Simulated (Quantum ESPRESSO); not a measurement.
# Collinear magnetic orders of NaGdS2 with Quantum ESPRESSO

A self-consistent run ends on one state, which hangs on the start. Several orders of NaGdS2 are started in Quantum ESPRESSO and their energies compared.

Method: PBE with U = 6 eV on Gd f (atomic projectors); plane waves with SSSP 1.3 efficiency PBE potentials, no spin-orbit coupling, in Quantum ESPRESSO 7.5.

## 1. Starting point

Symmetry: R-3m, No. 166, trigonal system. Conventional cell: a = 4.014 Å, b = 4.014 Å, c = 19.878 Å, α = 90.00°, β = 90.00°, γ = 120.00°. Nearest to Na lie 6 S at 2.93 Å. Gd has 6 S at 2.77 Å nearest. S has 3 Gd at 2.77 Å and 3 Na at 2.93 Å nearest. Farther neighbours and most contacts between anions are not listed.

Coordinates:

```cif
data_structure
_symmetry_space_group_name_H-M 'P 1'
_symmetry_Int_Tables_number 1
_cell_length_a 7.0195
_cell_length_b 7.0195
_cell_length_c 7.0195
_cell_angle_alpha 33.225
_cell_angle_beta 33.225
_cell_angle_gamma 33.225
_cell_volume 92.45
loop_
_atom_site_label
_atom_site_type_symbol
_atom_site_fract_x
_atom_site_fract_y
_atom_site_fract_z
_atom_site_occupancy
Na1 Na 0.00000 0.00000 0.00000 1
Gd2 Gd 0.50000 0.50000 0.50000 1
S3 S 0.24332 0.24332 0.24332 1
S4 S 0.75668 0.75668 0.75668 1
```

The cell comes from the Crystallography Open Database.

## 2. Run 1 (ferro +)

The signs are those of the starting moments on the seeded atoms, the atoms that are given a moment.

File pw.in:

```
&CONTROL
  calculation = 'scf'
  prefix = 'pwscf'
  outdir = './tmp'
  pseudo_dir = './pseudo'
  disk_io = 'nowf'
/
&SYSTEM
  ibrav = 0
  nat = 4
  ntyp = 3
  ecutwfc = 50
  ecutrho = 400
  nbnd = 31
  occupations = 'smearing'
  smearing = 'fd'
  degauss = 0.00999582
  nspin = 2
  starting_magnetization(1) = 0
  starting_magnetization(2) = 0.3889
  starting_magnetization(3) = 0
/
&ELECTRONS
  conv_thr = 8d-09
  electron_maxstep = 150
  mixing_beta = 0.7
/
ATOMIC_SPECIES
Na     22.9898 na_pbe_v1.5.uspp.F.UPF
Gd    157.2500 Gd.paw.z_18.atompaw.wentzcovitch.v1.2.upf
S      32.0600 s_pbe_v1.4.uspp.F.UPF
CELL_PARAMETERS bohr
   3.7924913595    2.1895959072   12.5213253018
  -3.7924913595    2.1895959072   12.5213253018
   0.0000000000   -4.3791918147   12.5213253018
ATOMIC_POSITIONS crystal
Na      0.0000000000    0.0000000000    0.0000000000
Gd      0.5000000000    0.5000000000    0.5000000000
S       0.2433200000    0.2433200000    0.2433200000
S       0.7566800000    0.7566800000    0.7566800000
K_POINTS automatic
6 6 6 0 0 0
HUBBARD {atomic}
U Gd-4f 6.0000
```

Command:

```console
$ OMP_NUM_THREADS=1 mpirun -n 4 pw.x -nk 4 -in pw.in > pw.out
```

The program printed:

```text
Program PWSCF v.7.5 starts

     file Gd.paw.z_18.atompaw.wentzcovitch.v1.2.upf: wavefunction(s)  6S 0P 5D 0D 4F 0F renormalized
     Message from routine setup:
     using ibrav=0 with symmetry is DISCOURAGED, use correct ibrav instead

     K-points division:     npool     =       4
     Subspace diagonalization in iterative solution of the eigenvalue problem:

     G-vector sticks info
     --------------------
     sticks:   dense  smooth     PW     G-vecs:    dense   smooth      PW
     Sum        3073    1537    479                84205    29793    5203

     Using Slab Decomposition

     bravais-lattice index     =            0
     lattice parameter (alat)  =      13.2650  a.u.
     unit-cell volume          =     623.8643 (a.u.)^3
     number of atoms/cell      =            4
     number of atomic types    =            3
     number of electrons       =        39.00
     number of Kohn-Sham states=           31
     kinetic-energy cutoff     =      50.0000  Ry
     charge density cutoff     =     400.0000  Ry
     scf convergence threshold =      8.0E-09
     mixing beta               =       0.7000
     number of iterations used =            8  plain     mixing
     Exchange-correlation=  SLA  PW   PBX  PBC
                           (   1   4   3   4   0   0   0)
     Hubbard projectors: atomic
     Hubbard parameters of DFT+U (Dudarev formulation) in eV:
     U(Gd-4f) =  6.0000

     Internal variables: lda_plus_u =T, lda_plus_u_kind = 0

     Internal variables: orbital_resolved =F, hub_pot_fix =F, apply_U = F

     celldm(1)=  13.265026  celldm(2)=   0.000000  celldm(3)=   0.000000
     celldm(4)=   0.000000  celldm(5)=   0.000000  celldm(6)=   0.000000

     crystal axes: (cart. coord. in units of alat)
               a(1) = (   0.285902   0.165065   0.943935 )
               a(2) = (  -0.285902   0.165065   0.943935 )
               a(3) = (   0.000000  -0.330131   0.943935 )

     reciprocal axes: (cart. coord. in units 2 pi/alat)
               b(1) = (  1.748854  1.009701  0.353132 )
               b(2) = ( -1.748854  1.009701  0.353132 )
               b(3) = (  0.000000 -2.019402  0.353132 )

     PseudoPot. # 1 for Na read from file:
     na_pbe_v1.5.uspp.F.UPF
     Pseudo is Ultrasoft, Zval =  9.0
     Generated by new atomic code, or converted to UPF format
     Using radial grid of  819 points,  5 beta functions with:
                l(1) =   0
                l(2) =   0
                l(3) =   1
                l(4) =   1
                l(5) =   2
     Q(r) pseudized with  8 coefficients,  rinner =    1.250   1.250   1.250
                                                       1.250   1.250

     PseudoPot. # 2 for Gd read from file:
     Gd.paw.z_18.atompaw.wentzcovitch.v1.2.upf
     Pseudo is Projector augmented-wave + core cor, Zval = 18.0
     Generated using ATOMPAW code
     Shape of augmentation charge: BESSEL
     Using radial grid of 1110 points,  8 beta functions with:
                l(1) =   0
                l(2) =   0
                l(3) =   1
                l(4) =   1
                l(5) =   2
                l(6) =   2
                l(7) =   3
                l(8) =   3
     Q(r) pseudized with 0 coefficients

     PseudoPot. # 3 for S  read from file:
     s_pbe_v1.4.uspp.F.UPF
     Pseudo is Ultrasoft + core correction, Zval =  6.0
     Generated by new atomic code, or converted to UPF format
     Using radial grid of  907 points,  6 beta functions with:
                l(1) =   0
                l(2) =   0
                l(3) =   1
                l(4) =   1
                l(5) =   2
                l(6) =   2
     Q(r) pseudized with  8 coefficients,  rinner =    1.300   1.300   1.300
                                                       1.300   1.300

     atomic species   valence    mass     pseudopotential
     Na                9.00    22.98980     Na( 1.00)
     Gd               18.00   157.25000     Gd( 1.00)
     S                 6.00    32.06000     S ( 1.00)

     Starting magnetic structure
     atomic species   magnetization
     Na              0.000
     Gd              0.389
     S               0.000

     12 Sym. Ops., with inversion, found

   Cartesian axes

     site n.     atom                  positions (alat units)
         1        Na     tau(   1) = (   0.0000000   0.0000000   0.0000000  )
         2        Gd     tau(   2) = (   0.0000000  -0.0000000   1.4159029  )
         3        S      tau(   3) = (   0.0000000  -0.0000000   0.6890350  )
         4        S      tau(   4) = (   0.0000000  -0.0000000   2.1427708  )

     number of k points=    32  Fermi-Dirac smearing, width (Ry)=  0.0100
                       cart. coord. in units 2pi/alat
        k(    1) = (   0.0000000   0.0000000   0.0000000), wk =   0.0046296
        k(    2) = (   0.0000000  -0.3365671   0.0588553), wk =   0.0277778
        k(    3) = (   0.0000000  -0.6731341   0.1177105), wk =   0.0277778
        k(    4) = (   0.0000000   1.0097012  -0.1765658), wk =   0.0138889
        k(    5) = (  -0.2914756  -0.1682835   0.1177105), wk =   0.0277778
        [... 27 further k-points ...]

     Dense  grid:    84205 G-vectors     FFT dimensions: (  90,  90,  90)

     Smooth grid:    29793 G-vectors     FFT dimensions: (  60,  60,  60)

     Generating pointlists ...
     new r_m :   0.1720 (alat units)  2.2822 (a.u.) for type    1
     new r_m :   0.1630 (alat units)  2.1619 (a.u.) for type    2
     new r_m :   0.1630 (alat units)  2.1619 (a.u.) for type    3

     Initial potential from superposition of free atoms

     starting charge      38.9885, renormalised to      39.0000

     STARTING HUBBARD OCCUPATIONS:

     =================== HUBBARD OCCUPATIONS ===================
     ------------------------ ATOM    2 ------------------------
     Tr[ns(  2)] (up, down, total) =   7.00000  0.00000  7.00000
     Atomic magnetic moment for atom   2 =   7.00000
     [... lines left out ...]
     Number of occupied Hubbard levels =    7.0000

     Atomic wfc used for Hubbard projectors are NOT orthogonalized

     Starting wfcs are   45 randomized atomic wfcs
     Checking if some PAW data can be deallocated...

     Self-consistent Calculation

     iteration #  1     ecut=    50.00 Ry     beta= 0.70
     Davidson diagonalization with overlap
     ethr =  1.00E-02,  avg # of iterations =  6.4

     =================== HUBBARD OCCUPATIONS ===================
     ------------------------ ATOM    2 ------------------------
     Tr[ns(  2)] (up, down, total) =   7.00920  0.04245  7.05164
     Atomic magnetic moment for atom   2 =   6.96675
     [... lines left out ...]
     Number of occupied Hubbard levels =    7.0516

     total energy              =    -827.93141487 Ry
     estimated scf accuracy    <       0.46886631 Ry

     total magnetization       =     7.00 Bohr mag/cell
     absolute magnetization    =     7.42 Bohr mag/cell

     iteration #  2     ecut=    50.00 Ry     beta= 0.70
     Davidson diagonalization with overlap
     ethr =  1.20E-03,  avg # of iterations =  2.2

     total energy              =    -827.99233785 Ry
     estimated scf accuracy    <       0.20390337 Ry

     total magnetization       =     7.00 Bohr mag/cell
     absolute magnetization    =     7.40 Bohr mag/cell

     iteration #  3     ecut=    50.00 Ry     beta= 0.70
     Davidson diagonalization with overlap
     ethr =  5.23E-04,  avg # of iterations =  2.4

     total energy              =    -828.04990926 Ry
     estimated scf accuracy    <       0.06769760 Ry

     total magnetization       =     7.00 Bohr mag/cell
     absolute magnetization    =     7.27 Bohr mag/cell

     [... further iterations left out ...]

     iteration #  9     ecut=    50.00 Ry     beta= 0.70
     Davidson diagonalization with overlap
     ethr =  2.41E-09,  avg # of iterations =  1.9

     total energy              =    -828.06742480 Ry
     estimated scf accuracy    <       0.00000015 Ry

     total magnetization       =     7.00 Bohr mag/cell
     absolute magnetization    =     7.20 Bohr mag/cell

     iteration # 10     ecut=    50.00 Ry     beta= 0.70
     Davidson diagonalization with overlap
     ethr =  3.90E-10,  avg # of iterations =  4.0

     total energy              =    -828.06742490 Ry
     estimated scf accuracy    <       0.00000004 Ry

     total magnetization       =     7.00 Bohr mag/cell
     absolute magnetization    =     7.20 Bohr mag/cell

     iteration # 11     ecut=    50.00 Ry     beta= 0.70
     Davidson diagonalization with overlap
     ethr =  1.11E-10,  avg # of iterations =  2.2

     total energy              =    -828.06742490 Ry
     estimated scf accuracy    <          8.6E-09 Ry

     total magnetization       =     7.00 Bohr mag/cell
     absolute magnetization    =     7.20 Bohr mag/cell

     iteration # 12     ecut=    50.00 Ry     beta= 0.70
     Davidson diagonalization with overlap
     ethr =  2.20E-11,  avg # of iterations =  4.3

     Magnetic moment per site  (integrated on atomic sphere of radius R)
     atom   1 (R=0.172)  charge=  8.1892  magn= -0.0027
     atom   2 (R=0.163)  charge= 15.0504  magn=  6.9849
     atom   3 (R=0.163)  charge=  5.0961  magn= -0.0400
     atom   4 (R=0.163)  charge=  5.0961  magn= -0.0400

     End of self-consistent calculation

     =================== HUBBARD OCCUPATIONS ===================
     ------------------------ ATOM    2 ------------------------
     Tr[ns(  2)] (up, down, total) =   7.01038  0.04673  7.05711
     Atomic magnetic moment for atom   2 =   6.96365
     [... lines left out ...]
     Number of occupied Hubbard levels =    7.0571

     [... lines left out ...]
     the Fermi energy is     7.5631 ev

!    total energy              =    -828.06742490 Ry
     estimated scf accuracy    <          5.4E-09 Ry
     smearing contrib. (-TS)   =      -0.00001139 Ry
     internal energy E=F+TS    =    -828.06741350 Ry

     The total energy is F=E-TS. E is the sum of the following terms:
     one-electron contribution =    -206.79752635 Ry
     hartree contribution      =     121.62166803 Ry
     xc contribution           =     -55.05505190 Ry
     ewald contribution        =    -222.26904554 Ry
     Hubbard energy            =       0.00790954 Ry
     one-center paw contrib.   =    -465.57536728 Ry

     total magnetization       =     7.00 Bohr mag/cell
     absolute magnetization    =     7.20 Bohr mag/cell

     convergence has been achieved in  12 iterations

=------------------------------------------------------------------------------=
   JOB DONE.
=------------------------------------------------------------------------------=
```

It took 2 min on 4 MPI ranks of Arm Neoverse V1, shared host; peak memory 1.6 GiB; 7.9 min of CPU time.

Spin moment in the atom's sphere by atom:

```tsv
atom	spin moment in the atom's sphere (μB)
Na1	0.00
Gd2	6.98
S3	-0.04
S4	-0.04
```

This step gave:

- smearing term TS: 1.55e-4 eV
- magnetization: 7 μB
- absolute magnetization: 7.199 μB
- final state: ferromagnetic

Spin density in the ac plane of the conventional cell at fractional y = 0.000, with atoms of Na and Gd and S within 0.2 Å of it.

Ten even steps from '_' (-0.01 × 1e0 e/Å³) to '@' (6.58 × 1e0 e/Å³), each cell a mean:
```
____________________________
____________________________
____________________________
____________________________
____________________________
____________________________
____________________________
____________________________
____________________________
____________________________
____________________________
@@**::__________________--%%
**==..__________________::++
____________________________
____________________________
____________________________
____________________________
____________________________
____________________________
____________________________
____________________________
____________________________
____________________________
____________________________
```
Columns run along a (4.0 Å), rows up along c (19.9 Å), edges of the conventional cell, whose origin can differ from the input's. Atoms in or near the plane, at fractional coordinates: Na at (0.00, 0.00), Gd at (0.00, 0.50), S at (0.00, 0.24), S at (0.00, 0.76).

Valence density in the ac plane of the conventional cell at fractional y = 0.000, with atoms of Na and Gd and S within 0.2 Å of it. It is the smooth field of the valence electrons, not physical close to the nuclei.

Ten steps, logarithmic in the rise over the least value, from '0' (0 e/Å³) to '9' (15 e/Å³), each cell a mean:
```
86300000000147
00001111110000
00001122211000
00001122210000
33211111111223
44432100012344
44321000011334
11000000000011
00000000000000
00001111110000
32211122111123
88631111112578
87631111112468
11111122211111
00000111110000
00000000000000
21100000000111
44431000012344
44432100012344
22211111111122
00001122210000
00001122211000
00000111110000
98410000000259
```
Columns run along a (4.0 Å), rows up along c (19.9 Å), edges of the conventional cell, whose origin can differ from the input's. Atoms in or near the plane, at fractional coordinates: Na at (0.00, 0.00), Gd at (0.00, 0.50), S at (0.00, 0.24), S at (0.00, 0.76).

(Part 1 of 2 ends here.)

[Logs and program files are shortened in this print: banners, set-up blocks, solver, clock and traceback lines can be left out without a mark of their own.]

[Logs are printed without paths, hosts, clocks, repeated set-up lines and the standing remarks that a program may print on its own settings, such as how far it seeks lower states.]

[Hosts, paths, dates, database ids (printed as entryN), source tags and the programs' standing remarks are cut or masked in the printed files.]

[Where a cell is said to come from a database of computed structures, the database is the Materials Project.]
